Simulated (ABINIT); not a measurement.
Mg2Si (Fm-3m), treated twice.

```xyz
3
Lattice="0.0000 3.1750 3.1750 3.1750 0.0000 3.1750 3.1750 3.1750 0.0000" Properties=species:S:1:pos:R:3 pbc="T T T"
Mg    1.5875    1.5875    1.5875
Mg    4.7625    4.7625    4.7625
Si    0.0000    0.0000    0.0000
```

The cell and positions come from the Crystallography Open Database and are kept as given unless a step says otherwise.

The first (ABINIT, G0W0 on LDA, norm-conserving files, 4×4×4 mesh, 232 bands, screening to 179.6 eV, Godby-Needs plasmon pole) moved the gap on the mesh from 0.16 eV to 0.71 eV.

Q: What gap does the second give (ABINIT, G0W0 on LDA, norm-conserving files, 4×4×4 mesh, 232 bands, screening to 179.6 eV, contour deformation)?

0.73 eV, that is +0.03 eV from the first. These two treatments agree here; that need not hold for other pole counts or grids.

The 4×4×4 mesh is coarse for this cell, which bears on the long-range parts of exchange and screening.

The RPA ε∞ on this mesh reaches over 25; with a narrow direct gap a coarse mesh can overstate it, and the correction is then too small.

Wall times in the study that this comes from, which may hold more runs than are used here (ABINIT, LDA, Mg2Si, 3 atoms, cutoff 38 Ha), all on 4 MPI ranks of Arm Neoverse V1, shared host:

| run | k-mesh | bands | screening cutoff | frequencies | wall time |
| --- | --- | --- | --- | --- | --- |
| SCF | 6×6×6 | – | – | – | 11 s |
| states at fixed density | 4×4×4 | 240 | – | – | 2.4 min |
| screening | 4×4×4 | 232 | 6.6 Ha | plasmon pole | 2.1 min |
| G0W0 self-energy | 4×4×4 | 232 | 6.6 Ha | plasmon pole | 6.9 min |
| screening | 4×4×4 | 232 | 6.6 Ha | – | 13 min |
| G0W0 self-energy | 4×4×4 | 232 | 6.6 Ha | contour deformation | 3.8 min |

Each time is that of one step. Some steps read the files of earlier runs, which need not all be listed here.

[Paths, hosts, dates, memory and timing lines, banners, echoed tables and standing remarks are left out of the program output.]

[Logs are printed without paths, hosts, clocks, repeated set-up lines and the standing remarks that a program may print on its own settings, such as how far it seeks lower states.]

[Runs of the session that timed out or met a known fault of the program may be left out.]

[Hosts, paths, dates, database ids (printed as entryN), source tags and the programs' standing remarks are cut or masked in the printed files.]

[G0W0 gaps are taken among the corrected bands and points alone; a level outside them can change the order at an edge.]

[Where the unnamed code stands beside ABINIT at settings called matched, ABINIT's density can come from a denser mesh and the files from another edition; pairs whose starting gaps differed by over 0.03 eV were left out, so agreement reads better than it is.]
